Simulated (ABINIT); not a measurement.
# LuBi2O4Cl (P4/mmm): G0W0 with ABINIT, start to end

Aim: the G0W0 gap of LuBi2O4Cl (P4/mmm) on PBEsol, step by step.

Main program and level: ABINIT 10.8.3; PBEsol and many-body steps on it, plane waves.

This is a report of a sequence of runs, with most program output left out.

### 1. The starting structure

Symmetry: P4/mmm, No. 123, tetragonal system. The conventional cell has a = 3.823 Å, b = 3.823 Å, c = 8.856 Å, α = 90.00°, β = 90.00°, γ = 90.00°. Lu has 8 O at 2.34 Å nearest. Nearest to Bi lie 4 O at 2.23 Å. Nearest to Cl lie 8 Bi at 3.33 Å. Nearest to O lie 2 Bi at 2.23 Å and 2 Lu at 2.34 Å. Farther neighbours and most contacts between anions are not listed.

The cell and positions come from the Crystallography Open Database and are kept as given unless a step says otherwise. Spin-orbit coupling is left out unless a step names it.

### 2. Ground state

This step: ABINIT 10.8.3; DFT, PBEsol, plane waves, norm-conserving pseudopotentials.

The ground-state density comes first.

The input, run.abi:

```
acell 3*1.0 Angstrom
rprim 
  3.823200000000 0.000000000000 0.000000000000
  0.000000000000 3.823200000000 0.000000000000
  0.000000000000 0.000000000000 8.856000000000
ntypat 4
znucl 71 83 17 8
natom 8
typat 1 2 2 3 4 4 4 4
xred 
  0.000000000000 0.000000000000 0.000000000000
  0.500000000000 0.500000000000 0.719300000000
  0.500000000000 0.500000000000 0.280700000000
  0.000000000000 0.000000000000 0.500000000000
  0.500000000000 0.000000000000 0.848000000000
  0.000000000000 0.500000000000 0.848000000000
  0.500000000000 0.000000000000 0.152000000000
  0.000000000000 0.500000000000 0.152000000000
pp_dirpath "pseudos"
pseudos "Lu.upf, Bi.upf, Cl.upf, O.upf"
ecut 46
ngkpt 4 4 2
nshiftk 1
shiftk 0 0 0
kptopt 1
chksymbreak 0
nband 51
occopt 1
tolvrs 1e-08
nstep 60
prtwf 0
optforces 0
optstress 0
indata_prefix "in"
outdata_prefix "out"
tmpdata_prefix "tmp"
```

Run with:

```bash
$ OMP_NUM_THREADS=1 mpirun -n 8 abinit run.abi > log
```

Run time: 3.6 min. Hardware: 8 MPI ranks of Arm Neoverse N1, shared host; peak memory 1.2 GiB; 28 min of CPU time.

This step gave:

| Quantity | Value |
| --- | --- |
| total energy | -13412.1529 eV |
| gap | 1.089 eV |
| k of the valence top | 0.5, 0.5, 0 |
| k of the conduction bottom | 0, 0, 0 |
| least direct gap | 1.474 eV |

The gap is indirect, with the least direct gap 0.38 eV higher.

### 3. Bands along the symmetry lines

The cheap functional maps the bands first; the places of the edges decide which points the dearer methods must see.

Edit run.abi of step 2 so:

```diff
@@ -21,14 +21,53 @@
 ecut 46
-ngkpt 4 4 2
-nshiftk 1
-shiftk 0 0 0
-kptopt 1
-chksymbreak 0
-nband 51
-occopt 1
-tolvrs 1e-08
-nstep 60
+iscf -2
+irdden 1
+kptopt 0
+nkpt 39
+kpt 
+  0.00000000 0.00000000 0.00000000
+  0.00000000 0.12500000 0.00000000
+  0.00000000 0.25000000 0.00000000
+  0.00000000 0.37500000 0.00000000
+  0.00000000 0.50000000 0.00000000
+  0.12500000 0.50000000 0.00000000
+  0.25000000 0.50000000 0.00000000
+  0.37500000 0.50000000 0.00000000
+  0.50000000 0.50000000 0.00000000
+  0.37500000 0.37500000 0.00000000
+  0.25000000 0.25000000 0.00000000
+  0.12500000 0.12500000 0.00000000
+  0.00000000 0.00000000 0.00000000
+  0.00000000 0.00000000 0.12500000
+  0.00000000 0.00000000 0.25000000
+  0.00000000 0.00000000 0.37500000
+  0.00000000 0.00000000 0.50000000
+  0.00000000 0.12500000 0.50000000
+  0.00000000 0.25000000 0.50000000
+  0.00000000 0.37500000 0.50000000
+  0.00000000 0.50000000 0.50000000
+  0.12500000 0.50000000 0.50000000
+  0.25000000 0.50000000 0.50000000
+  0.37500000 0.50000000 0.50000000
+  0.50000000 0.50000000 0.50000000
+  0.37500000 0.37500000 0.50000000
+  0.25000000 0.25000000 0.50000000
+  0.12500000 0.12500000 0.50000000
+  0.00000000 0.00000000 0.50000000
+  0.00000000 0.50000000 0.00000000
+  0.00000000 0.50000000 0.12500000
+  0.00000000 0.50000000 0.25000000
+  0.00000000 0.50000000 0.37500000
+  0.00000000 0.50000000 0.50000000
+  0.50000000 0.50000000 0.00000000
+  0.50000000 0.50000000 0.12500000
+  0.50000000 0.50000000 0.25000000
+  0.50000000 0.50000000 0.37500000
+  0.50000000 0.50000000 0.50000000
+istwfk *1
+nband 50
+nbdbuf 2
+tolwfr 1e-08
+nstep 40
 prtwf 0
-optforces 0
-optstress 0
+prtvol 0
 indata_prefix "in"
```

The job ended after 4.9 min (8 MPI ranks; peak memory 1.1 GiB).

This step gave:

```yaml
gap: 1.089 eV
k_of_the_valence_top: 0.5, 0.5, 0
k_of_the_conduction_bottom: 0, 0, 0
least_direct_gap: 1.474 eV
```

The gap is 1.089 eV, as in the run before at this level.

Electronic bands along the path, in eV, zero at the top of the highest filled band:

```csv
point,band 40,band 41,band 42,band 43,band 44,band 45,band 46,band 47
Γ,-0.81,-0.79,-0.79,-0.38,1.09,3.83,5.29,5.29
halfway,-1.16,-1.15,-1.10,-0.36,2.93,3.88,4.19,5.30
X,-1.45,-1.34,-0.59,-0.59,2.76,4.68,4.81,5.36
halfway,-1.58,-1.15,-1.12,-0.78,3.77,4.02,4.50,4.64
M,-1.04,-0.97,-0.83,0.00,3.65,3.65,3.68,4.77
halfway,-1.23,-0.85,-0.73,-0.67,3.02,4.04,4.69,4.88
Γ,-0.81,-0.79,-0.79,-0.38,1.09,3.83,5.29,5.29
halfway,-0.81,-0.79,-0.79,-0.59,1.35,3.54,5.31,5.31
Z,-0.81,-0.79,-0.79,-0.79,1.63,3.23,5.33,5.33
halfway,-1.15,-1.06,-1.02,-0.47,3.33,3.41,4.41,5.37
R,-1.49,-1.47,-1.12,-0.28,3.54,4.50,4.87,5.29
halfway,-1.61,-1.34,-1.15,-0.82,3.87,3.96,4.27,4.31
A,-1.04,-0.97,-0.83,0.00,3.41,3.41,4.92,4.92
halfway,-1.65,-0.85,-0.75,-0.65,3.59,4.00,4.20,4.43
Z,-0.81,-0.79,-0.79,-0.79,1.63,3.23,5.33,5.33
jump to X,-1.45,-1.34,-0.59,-0.59,2.76,4.68,4.81,5.36
halfway,-1.46,-1.46,-0.92,-0.36,3.08,4.76,4.96,4.99
R,-1.49,-1.47,-1.12,-0.28,3.54,4.50,4.87,5.29
jump to M,-1.04,-0.97,-0.83,0.00,3.65,3.65,3.68,4.77
halfway,-1.04,-0.97,-0.83,0.00,3.52,3.52,4.09,4.85
A,-1.04,-0.97,-0.83,0.00,3.41,3.41,4.92,4.92
```

### 4. Empty states on the mesh, 4×4×2 mesh, 235 bands

The sums over transitions need many empty states on a uniform mesh; this step solves for them.

The input, run.abi:

```
acell 3*1.0 Angstrom
rprim 
  3.823200000000 0.000000000000 0.000000000000
  0.000000000000 3.823200000000 0.000000000000
  0.000000000000 0.000000000000 8.856000000000
ntypat 4
znucl 71 83 17 8
natom 8
typat 1 2 2 3 4 4 4 4
xred 
  0.000000000000 0.000000000000 0.000000000000
  0.500000000000 0.500000000000 0.719300000000
  0.500000000000 0.500000000000 0.280700000000
  0.000000000000 0.000000000000 0.500000000000
  0.500000000000 0.000000000000 0.848000000000
  0.000000000000 0.500000000000 0.848000000000
  0.500000000000 0.000000000000 0.152000000000
  0.000000000000 0.500000000000 0.152000000000
pp_dirpath "pseudos"
pseudos "Lu.upf, Bi.upf, Cl.upf, O.upf"
ecut 46
ngkpt 4 4 2
nshiftk 1
shiftk 0 0 0
kptopt 1
chksymbreak 0
iscf -2
irdden 1
istwfk *1
nband 235
nbdbuf 20
tolwfr 1e-09
nstep 60
prtvol 0
indata_prefix "in"
outdata_prefix "out"
tmpdata_prefix "tmp"
```

It took 10 min on 8 MPI ranks; peak memory 1.3 GiB; 81 min of CPU time.

This step gave:

* gap: 1.089 eV
* k of the valence top: 0.5, 0.5, 0
* k of the conduction bottom: 0, 0, 0
* least direct gap: 1.474 eV
* k points computed: 12
* lowest point of the top converged band, above the valence top: 62.1187 eV

On this mesh the gap is 1.089 eV.

### 5. Screening, 4×4×2 mesh, 215 bands, screening to 149.7 eV

The RPA dielectric matrix is built and inverted for each q.

This step: RPA screening on PBEsol, plane waves, norm-conserving pseudopotentials.

Edit run.abi of step 4 so:

```diff
@@ -26,10 +26,11 @@
 chksymbreak 0
-iscf -2
-irdden 1
 istwfk *1
-nband 235
-nbdbuf 20
-tolwfr 1e-09
-nstep 60
-prtvol 0
+occopt 1
+irdwfk 1
+optdriver 3
+nband 215
+ecuteps 5.5
+inclvkb 2
+awtr 1
+symchi 1
 indata_prefix "in"
```

Run time: 18 min. Hardware: 8 MPI ranks; peak memory 9.6 GiB.

Numbers from this step:

| Item | Value |
| --- | --- |
| ε∞ with local fields, on this mesh, along the program's q direction | 5.883 |
| the same without local fields | 6.726 |
| plasma frequency | 30.27 eV |
| plane waves in the screening matrix | 533 |

Local fields lower ε∞ by 13 %. On a Γ-centred mesh this coarse the value itself is usually too large, while a short band sum pulls it down.

### 6. Self-energy, 4×4×2 mesh, 215 bands, screening to 149.7 eV

The self-energy is evaluated for the states that the input lists, and the levels follow from it, in one-shot runs by the linearised quasiparticle equation.

This step: G0W0 on PBEsol, plane waves, norm-conserving pseudopotentials.

Edit run.abi of step 5 so:

```diff
@@ -29,8 +29,17 @@
 irdwfk 1
-optdriver 3
+optdriver 4
 nband 215
+gwcalctyp 0
+ecutsigx 46
+symsigma 1
+nkptgw 2
+kptgw 
+  0.5000000000 0.5000000000 0.0000000000
+  0.0000000000 0.0000000000 0.0000000000
+bdgw 
+  42 45
+  41 45
 ecuteps 5.5
-inclvkb 2
-awtr 1
-symchi 1
+irdscr 1
+ppmodel 1
 indata_prefix "in"
```

It took 86 s on 8 MPI ranks; peak memory 5.7 GiB; 11 min of CPU time.

This step gave:

```
G0W0 gap on the points computed              : 0.8870 eV
starting gap on the mesh                     : 1.089 eV
k of the valence top                         : 0.5, 0.5, 0
k of the conduction bottom                   : 0, 0, 0
Z at the valence top                         : 0.777
Z at the conduction bottom                   : 0.841
least direct G0W0 gap on the computed points : 1.605 eV
```

The gap on the mesh goes from 1.09 eV to 0.89 eV, a correction of −0.20 eV.

Limits: finite bands, cutoff and mesh; exchange with frozen shells missing; no spin-orbit coupling; coarse k mesh. v1 is the top filled band, c1 the lowest empty one. The levels before and after the correction (eV, zero at the valence-band top of each column):

```csv
,conduction bottom,valence top
Kohn-Sham,1.09,0.00
G0W0,0.89,0.00
```

```csv
,level,energy (eV)
Kohn-Sham,(0.5 0.5 0) v2,-0.825
Kohn-Sham,(0.5 0.5 0) v1,0.000
Kohn-Sham,(0.5 0.5 0) c1-c2,3.651
Kohn-Sham,Γ v3-v2,-0.788
Kohn-Sham,Γ v1,-0.384
Kohn-Sham,Γ c1,1.089
Kohn-Sham,Γ c2,3.829
G0W0,(0.5 0.5 0) v2,-1.180
G0W0,(0.5 0.5 0) v1,0.000
G0W0,(0.5 0.5 0) c1-c2,3.933
G0W0,Γ v3-v2,-0.980
G0W0,Γ v1,-0.718
G0W0,Γ c1,0.887
G0W0,Γ c2,3.717
```

### 7. Where the time went

Times are wall times on 8 MPI ranks of Arm Neoverse N1, shared host, good to a factor of about two.

```csv
step,time,share,memory (GiB)
ground state,3.6 min,9 %,1.2
bands along the symmetry lines,4.9 min,13 %,1.1
empty states on the mesh,10 min,27 %,1.3
screening,18 min,47 %,9.6
self-energy,86 s,4 %,5.7
```

### 8. Outcome

| Quantity | Value |
| --- | --- |
| PBEsol gap | 1.09 eV, indirect |
| G0W0 gap on the mesh | 0.89 eV |
| GW settings | 4×4×2 mesh, 215 bands, screening to 149.7 eV, Godby-Needs plasmon pole |
| known limits | not at the basis limit; exchange with frozen shells missing; no spin-orbit coupling; coarse k mesh |

**Reading.** G0W0 moves the gap on the mesh from 1.09 eV to 0.89 eV (−0.20 eV), with Z of 0.78 and 0.84 at the edges. Local fields lower the RPA ε∞ on this mesh from 6.73 to 5.88; a Γ-centred mesh this coarse tends to raise both, most where the direct gap is narrow, while a short band sum lowers them. Only 2 of the mesh's irreducible points were corrected, so a valley elsewhere could overtake. The dearest step here is «screening». Bands and cutoff are finite, so the gap is not at the basis limit. The miss can reach some tenths of an eV and take either sign; the mesh is an error of its own. In the G0W0 run levels were corrected at 2 k points alone, so a gap called «on the mesh» is the least over those, and an edge elsewhere would be missed. The 4×4×2 mesh is coarse for this cell, which bears on the long-range parts of exchange and screening. Where an edge is built on 6p states of lead, bismuth or thallium, scalar-relativistic gaps usually stand too wide, by a few tenths to over one eV. The norm-conserving file of at least one element keeps a d shell over frozen s and p shells of the same row. Exchange with those shells is missing from the self-energy, an error of 0.3 to 0.9 eV in cases checked, whose sign depends on which edge lies on those atoms. The many-body steps are scalar-relativistic: spin-orbit coupling is not in them.

[Paths, hosts, dates, memory and timing lines, banners, echoed tables and standing remarks are left out of the program output.]

[Logs are printed without paths, hosts, clocks, repeated set-up lines and the standing remarks that a program may print on its own settings, such as how far it seeks lower states.]

[Runs of the session that timed out or met a known fault of the program may be left out.]

[Hosts, paths, dates, database ids (printed as entryN), source tags and the programs' standing remarks are cut or masked in the printed files.]

[G0W0 gaps are taken among the corrected bands and points alone; a level outside them can change the order at an edge.]

[Where the unnamed code stands beside ABINIT at settings called matched, ABINIT's density can come from a denser mesh and the files from another edition; pairs whose starting gaps differed by over 0.03 eV were left out, so agreement reads better than it is.]
